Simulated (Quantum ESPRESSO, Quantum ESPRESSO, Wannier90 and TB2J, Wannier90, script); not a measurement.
## VPt3: a test of exchange couplings that could not be completed

Aim: exchange couplings of VPt3 from a Wannier model, and a test of them on the energies of other orders.

Program: Quantum ESPRESSO, Wannier90 and TB2J. Level of theory: PBE, plane waves, collinear spins. Results are calculated unless marked as measured.

### 1. Set-up

It takes space group Pm-3m (No. 221, cubic). Conventional cell: a = 3.870 Å, b = 3.870 Å, c = 3.870 Å, α = 90.00°, β = 90.00°, γ = 90.00°. V has 12 Pt at 2.74 Å nearest. Pt has 4 V at 2.74 Å and 8 Pt at 2.74 Å nearest. Farther neighbours are not listed.

The cell is taken from the Crystallography Open Database. 

### 2. Collinear state

Isotropic couplings come from the two spin channels of a collinear state, so this run has no spin–orbit coupling. It also sets the energy scale for the windows.

Starting order: parallel moments.

The input, scf.in:

```
&control
  calculation = 'scf', prefix = 'w', outdir = './tmp', pseudo_dir = './pseudo'
/
&system
  ibrav = 0, nat = 4, ntyp = 2
  ecutwfc = 63
  occupations = 'smearing', smearing = 'fd', degauss = 0.003675
  nbnd = 55
  nspin = 2
  starting_magnetization(1) = 0.173
  starting_magnetization(2) = 0.050
/
&electrons
  conv_thr = 1e-09, mixing_beta = 0.4, mixing_mode = 'plain', electron_maxstep = 100
/
CELL_PARAMETERS angstrom
 3.87000000 0.00000000 0.00000000
 0.00000000 3.87000000 0.00000000
 0.00000000 0.00000000 3.87000000
ATOMIC_SPECIES
 V 1.0 V.upf
 Pt 1.0 Pt.upf
ATOMIC_POSITIONS crystal
 V 0.00000000 0.00000000 0.00000000
 Pt 0.00000000 0.50000000 0.50000000
 Pt 0.50000000 0.00000000 0.50000000
 Pt 0.50000000 0.50000000 0.00000000
K_POINTS automatic
 5 5 5 0 0 0
```

Command:

```
OMP_NUM_THREADS=1 mpirun -n 4 pw.x -nk 4 -in scf.in > scf.out
```

What it wrote:

```text
[excerpt: banner, timings and solver notes left out]
Program PWSCF v.7.5 starts
     bravais-lattice index     =            0
     lattice parameter (alat)  =       7.3132  a.u.
     unit-cell volume          =     391.1375 (a.u.)^3
     number of atoms/cell      =            4
     number of atomic types    =            2
     number of electrons       =        67.00
     number of Kohn-Sham states=           55
     kinetic-energy cutoff     =      63.0000  Ry
     charge density cutoff     =     252.0000  Ry
     scf convergence threshold =      1.0E-09
     mixing beta               =       0.4000
     number of iterations used =            8  plain     mixing
     Exchange-correlation= PBE
                           (   1   4   3   4   0   0   0)
     celldm(1)=   7.313240  celldm(2)=   0.000000  celldm(3)=   0.000000
     celldm(4)=   0.000000  celldm(5)=   0.000000  celldm(6)=   0.000000
     crystal axes: (cart. coord. in units of alat)
               a(1) = (   1.000000   0.000000   0.000000 )
               a(2) = (   0.000000   1.000000   0.000000 )
               a(3) = (   0.000000   0.000000   1.000000 )
     reciprocal axes: (cart. coord. in units 2 pi/alat)
               b(1) = (  1.000000  0.000000  0.000000 )
               b(2) = (  0.000000  1.000000  0.000000 )
               b(3) = (  0.000000  0.000000  1.000000 )
     PseudoPot. # 1 for V  read from file:
     ./pseudo/V.upf
     Pseudo is Norm-conserving + core correction, Zval = 13.0
     Generated using ONCVPSP code by D. R. Hamann
     PseudoPot. # 2 for Pt read from file:
     ./pseudo/Pt.upf
     Pseudo is Norm-conserving + core correction, Zval = 18.0
     Generated using ONCVPSP code by D. R. Hamann
     atomic species   valence    mass     pseudopotential
     V                13.00     1.00000     V ( 1.00)
     Pt               18.00     1.00000     Pt( 1.00)
     Starting magnetic structure
     atomic species   magnetization
     V               0.173
     Pt              0.050
     48 Sym. Ops., with inversion, found
   Cartesian axes
     site n.     atom                  positions (alat units)
         1        V      tau(   1) = (   0.0000000   0.0000000   0.0000000  )
         2        Pt     tau(   2) = (   0.0000000   0.5000000   0.5000000  )
         3        Pt     tau(   3) = (   0.5000000   0.0000000   0.5000000  )
[... cut ...]
    18.6350  18.6443  19.6579  20.0655  20.2193  20.3273  20.7119  21.5090
    22.4059  23.6234  23.8859  24.2019  24.3018  24.8772  27.9204  28.0421
    29.1875  30.2537  33.9286  35.9692  36.2608  36.4723  37.4814  37.6984
    38.9830  39.6986  39.7245  42.2264  42.8104  42.9475  43.2609
          k = 0.2000 0.4000 0.4000 (  3304 PWs)   bands (ev):
   -76.2388 -76.2321 -76.2294 -41.0307 -30.5998 -30.5113 -30.4611 -30.4534
   -30.3360 -30.2939 -30.2549 -30.2379 -30.2194 -14.8883 -14.8858 -14.8826
    15.6322  16.3292  16.6306  16.6923  18.0073  18.1158  18.5164  18.8542
    18.9862  19.0894  19.4371  19.7260  19.8809  20.3585  20.5439  21.4548
    22.0125  23.7803  23.9852  24.1026  24.3453  24.9116  26.0666  26.9397
    29.6264  31.0528  32.0203  34.2801  36.9642  38.1826  38.1863  38.7072
    39.3775  39.5081  40.3119  41.4434  41.8144  42.8684  43.1683
          k = 0.4000 0.4000 0.4000 (  3289 PWs)   bands (ev):
   -76.2358 -76.2317 -76.2317 -41.0297 -30.6591 -30.5131 -30.5129 -30.5129
   -30.2503 -30.2503 -30.2277 -30.2199 -30.2199 -14.8853 -14.8828 -14.8828
    15.4656  15.8480  15.8480  16.1066  18.3750  18.3750  18.7757  18.8690
    19.5172  19.5172  20.0096  20.0096  20.6089  20.9659  20.9659  22.0444
    22.6529  23.6260  23.6260  24.3926  24.3926  25.3371  25.3980  25.3980
    29.0101  29.0101  30.1300  32.6686  37.6472  37.6909  37.7931  37.7931
    41.4330  41.4330  41.4880  41.4880  41.7991  42.3908  43.2966
     the Fermi energy is    22.8178 ev
!    total energy              =    -931.26793886 Ry
     estimated scf accuracy    <          3.2E-10 Ry
     smearing contrib. (-TS)   =      -0.00243690 Ry
     internal energy E=F+TS    =    -931.26550196 Ry
     The total energy is F=E-TS. E is the sum of the following terms:
     one-electron contribution =    -199.83936944 Ry
     hartree contribution      =     143.63600563 Ry
     xc contribution           =    -165.71328057 Ry
     ewald contribution        =    -709.34885759 Ry
     total magnetization       =     1.32 Bohr mag/cell
     absolute magnetization    =     1.91 Bohr mag/cell
     convergence has been achieved in  17 iterations
     XML data file, charge density, pseudopotentials, collected wavefunctions
     Called by init_run:
     Called by electrons:
     Called by c_bands:
     Called by *egterg:
     Called by h_psi:
                                        0.00s GPU  (     265 calls)
     General routines
     Parallel routines
=------------------------------------------------------------------------------=
   JOB DONE.
=------------------------------------------------------------------------------=
=------------------------------------------------------------------------------=
   JOB DONE.
=------------------------------------------------------------------------------=
```

It took 24 s on 4 MPI ranks of Arm Neoverse V1, shared host; 98 s of CPU time.

Read from the output:

- Fermi energy: 22.82 eV
- magnetization: 1.32 μB
- absolute magnetization: 1.91 μB

Spin moment in the sphere by atom:

```csv
atom,spin moment in the sphere (μB)
V1,1.47
Pt2,-0.09
Pt3,-0.09
Pt4,-0.09
```

The run ends ferromagnetic; some typed moments changed sign, turned or fell under 0.15 μB.

### 3. States on the Wannier mesh

This interface needs every point of a uniform mesh, without symmetry, and many empty states for the outer window.

The input, nscf.in:

```
&control
  calculation = 'nscf', prefix = 'w', outdir = './tmp', pseudo_dir = './pseudo', verbosity = 'low'
/
&system
  ibrav = 0, nat = 4, ntyp = 2
  ecutwfc = 63
  occupations = 'smearing', smearing = 'fd', degauss = 0.003675
  nbnd = 90
  nspin = 2
  starting_magnetization(1) = 0.173
  starting_magnetization(2) = 0.050
  nosym = .true., noinv = .true.
/
&electrons
  conv_thr = 1e-09, mixing_beta = 0.4, mixing_mode = 'plain', electron_maxstep = 100, diago_full_acc = .true.
/
CELL_PARAMETERS angstrom
 3.87000000 0.00000000 0.00000000
 0.00000000 3.87000000 0.00000000
 0.00000000 0.00000000 3.87000000
ATOMIC_SPECIES
 V 1.0 V.upf
 Pt 1.0 Pt.upf
ATOMIC_POSITIONS crystal
 V 0.00000000 0.00000000 0.00000000
 Pt 0.00000000 0.50000000 0.50000000
 Pt 0.50000000 0.00000000 0.50000000
 Pt 0.50000000 0.50000000 0.00000000
K_POINTS crystal
27
 0.0000000000 0.0000000000 0.0000000000 0.03703704
 0.0000000000 0.0000000000 0.3333333333 0.03703704
 0.0000000000 0.0000000000 0.6666666667 0.03703704
 ... (the rest of the uniform mesh)
```

Command:

```
OMP_NUM_THREADS=1 mpirun -n 4 pw.x -nk 4 -in nscf.in > nscf.out
```

What it wrote:

```text
[excerpt: banner, timings and solver notes left out]
[banner, memory and clock lines left out]
     bravais-lattice index     =            0
     lattice parameter (alat)  =       7.3132  a.u.
     unit-cell volume          =     391.1375 (a.u.)^3
     number of atoms/cell      =            4
     number of atomic types    =            2
     number of electrons       =        67.00
     number of Kohn-Sham states=           90
     kinetic-energy cutoff     =      63.0000  Ry
     charge density cutoff     =     252.0000  Ry
[...]
48.2145  48.2145  48.3808  49.8606  49.8606  50.8195  50.9437  50.9662
    50.9662  53.7161  53.7161  54.6236  54.9012  54.9012  55.0556  58.4233
    58.4233  59.8824  59.8824  61.0351  61.3180  61.8549  62.0967  62.0967
    62.5938  62.5938  63.5022  64.0708  66.2902  66.2902  66.4376  66.4376
    68.1160  68.6418
     the Fermi energy is    22.8347 ev
     (compare with:    22.8178 eV, computed in scf)
     XML data file, pseudopotentials, collected wavefunctions
                                        0.00s GPU  (     527 calls)
                                        0.00s GPU  (     527 calls)
```

The job ended after 69 s (4 MPI ranks; 4.6 min of CPU time).

### 4. The interface to Wannier90, spin up

Overlaps and projections are written for Wannier90; the same call with spin_component = 'down' serves the other channel.

The input, pw2wan.in:

```
&inputpp
  outdir = './tmp', prefix = 'w', seedname = 'w_up'
  write_mmn = .true., write_amn = .true., spin_component = 'up'
/
```

Command:

```
OMP_NUM_THREADS=1 mpirun -n 4 pw2wannier90.x -in pw2wan.in > pw2wannier90_up.out
```

What it wrote:

```text
[excerpt: banner, timings and solver notes left out]
[banner, memory and clock lines left out]
     Reading nscf_save data
     ./tmp/w.save/
     IMPORTANT: XC functional enforced from input :
     Exchange-correlation= PBE
                           (   1   4   3   4   0   0   0)
     Any further DFT definition will be discarded
     Please, verify this is what you really want
     Reading collected, re-writing distributed wavefunctions
      Spin CASE ( up )
  Wannier mode is: standalone
  -----------------
  *** Reading nnkp
  -----------------
[...]
[... cut ...]
    0.500000    0.500000    0.000000  2  4  1    1.000000
    0.500000    0.500000    0.000000  2  5  1    1.000000
  Reading data about k-point neighbours
  All neighbours are found
  Opening pp-files
  *** Compute  A projections
  Number of local k points =       54
  AMN calculated
  ---------------
  *** Compute  M
  ---------------
  Number of local k points =       54
  MMN calculated
  *** Orbital terms are not computed
  *** SHC terms are not computed
  ----------------
  *** Write bands
  ----------------
  *** Plot info is not printed
  *** Parity info is not printed
  ------------
  *** Stop pp
  ------------
     Internal routines:
     Internal routines:
```

Wall time 12 s (4 MPI ranks).

### 5. Wannier90, spin up

The subspace is chosen for smoothness across the zone with the frozen states kept; with no localisation steps the functions are the projections of the trial orbitals on that subspace.

The input, w_up.win:

```
num_wann = 36
num_bands = 74
exclude_bands = 1-16
dis_win_max = 67.31
dis_froz_max = 24.82
dis_num_iter = 100
dis_conv_tol = 1e-7
dis_mix_ratio = 0.8
num_iter = 0
conv_tol = 1e-6
conv_window = 4
num_print_cycles = 50
guiding_centres = true
write_hr = true
write_xyz = true
begin projections
f=0.000000,0.000000,0.000000:s;p;d
f=0.000000,0.500000,0.500000:s;p;d
f=0.500000,0.000000,0.500000:s;p;d
f=0.500000,0.500000,0.000000:s;p;d
end projections
begin unit_cell_cart
ang
 3.87000000 0.00000000 0.00000000
 0.00000000 3.87000000 0.00000000
 0.00000000 0.00000000 3.87000000
end unit_cell_cart
begin atoms_frac
V 0.00000000 0.00000000 0.00000000
Pt 0.00000000 0.50000000 0.50000000
Pt 0.50000000 0.00000000 0.50000000
Pt 0.50000000 0.50000000 0.00000000
end atoms_frac
mp_grid = 3 3 3
begin kpoints
 0.0000000000 0.0000000000 0.0000000000
 0.0000000000 0.0000000000 0.3333333333
 0.0000000000 0.0000000000 0.6666666667
 ... (the rest of the uniform mesh)
end kpoints
```

Command:

```
OMP_NUM_THREADS=1 mpirun -n 4 wannier90.x w_up > wannier90_up.out
```

What it wrote:

```text
[excerpt: banners, tables of k-points and intermediate centres left out]
                                    SYSTEM
                                    ------
                              Lattice Vectors (Ang)
                    a_1     3.870000   0.000000   0.000000
                    a_2     0.000000   3.870000   0.000000
                    a_3     0.000000   0.000000   3.870000
                   Unit Cell Volume:      57.96060  (Ang^3)
                        Reciprocal-Space Vectors (Ang^-1)
                    b_1     1.623562   0.000000   0.000000
[...]
 All done: wannier90 exiting
```

Numbers from this step:

```yaml
gauge_invariant_spread: 25.77 Å²
diagonal_spread: 0 Å²
off_diagonal_spread: 18.18 Å²
total_spread: 43.95 Å²
```

Interpolated by postw90 (geninterp) along a path through the zone, the model misses the run's bands near the Fermi energy by 55 meV r.m.s. (570 meV at most).

### 6. Wannier90, spin down

w_dn.win is the same file as w_up.win; the overlaps are those of the other spin channel.

Command:

```
OMP_NUM_THREADS=1 mpirun -n 4 wannier90.x w_dn > wannier90_dn.out
```

What it wrote:

```text
[excerpt: banners, tables of k-points and intermediate centres left out]
                                    SYSTEM
                                    ------
                              Lattice Vectors (Ang)
                    a_1     3.870000   0.000000   0.000000
                    a_2     0.000000   3.870000   0.000000
                    a_3     0.000000   0.000000   3.870000
                   Unit Cell Volume:      57.96060  (Ang^3)
                        Reciprocal-Space Vectors (Ang^-1)
                    b_1     1.623562   0.000000   0.000000
[...]
 All done: wannier90 exiting
```

This step gave:

```
gauge-invariant spread : 26.23 Å²
diagonal spread        : 0 Å²
off-diagonal spread    : 18.54 Å²
total spread           : 44.77 Å²
```

Interpolated by postw90 (geninterp) along a path through the zone, the model misses the run's bands near the Fermi energy by 64 meV r.m.s. (589 meV at most).

[end of part 1 of 2]

[Logs and program files are shortened in this print: banners, set-up blocks, solver, clock and traceback lines can be left out without a mark of their own.]

[Logs are printed without paths, hosts, clocks, repeated set-up lines and the standing remarks that a program may print on its own settings, such as how far it seeks lower states.]

[Hosts, paths, dates, database ids (printed as entryN), source tags and the programs' standing remarks are cut or masked in the printed files.]

[Where a cell is said to come from a database of computed structures, the database is the Materials Project.]

[Lattice constants of own cells that a recipe calls measured were typed without a cited source.]
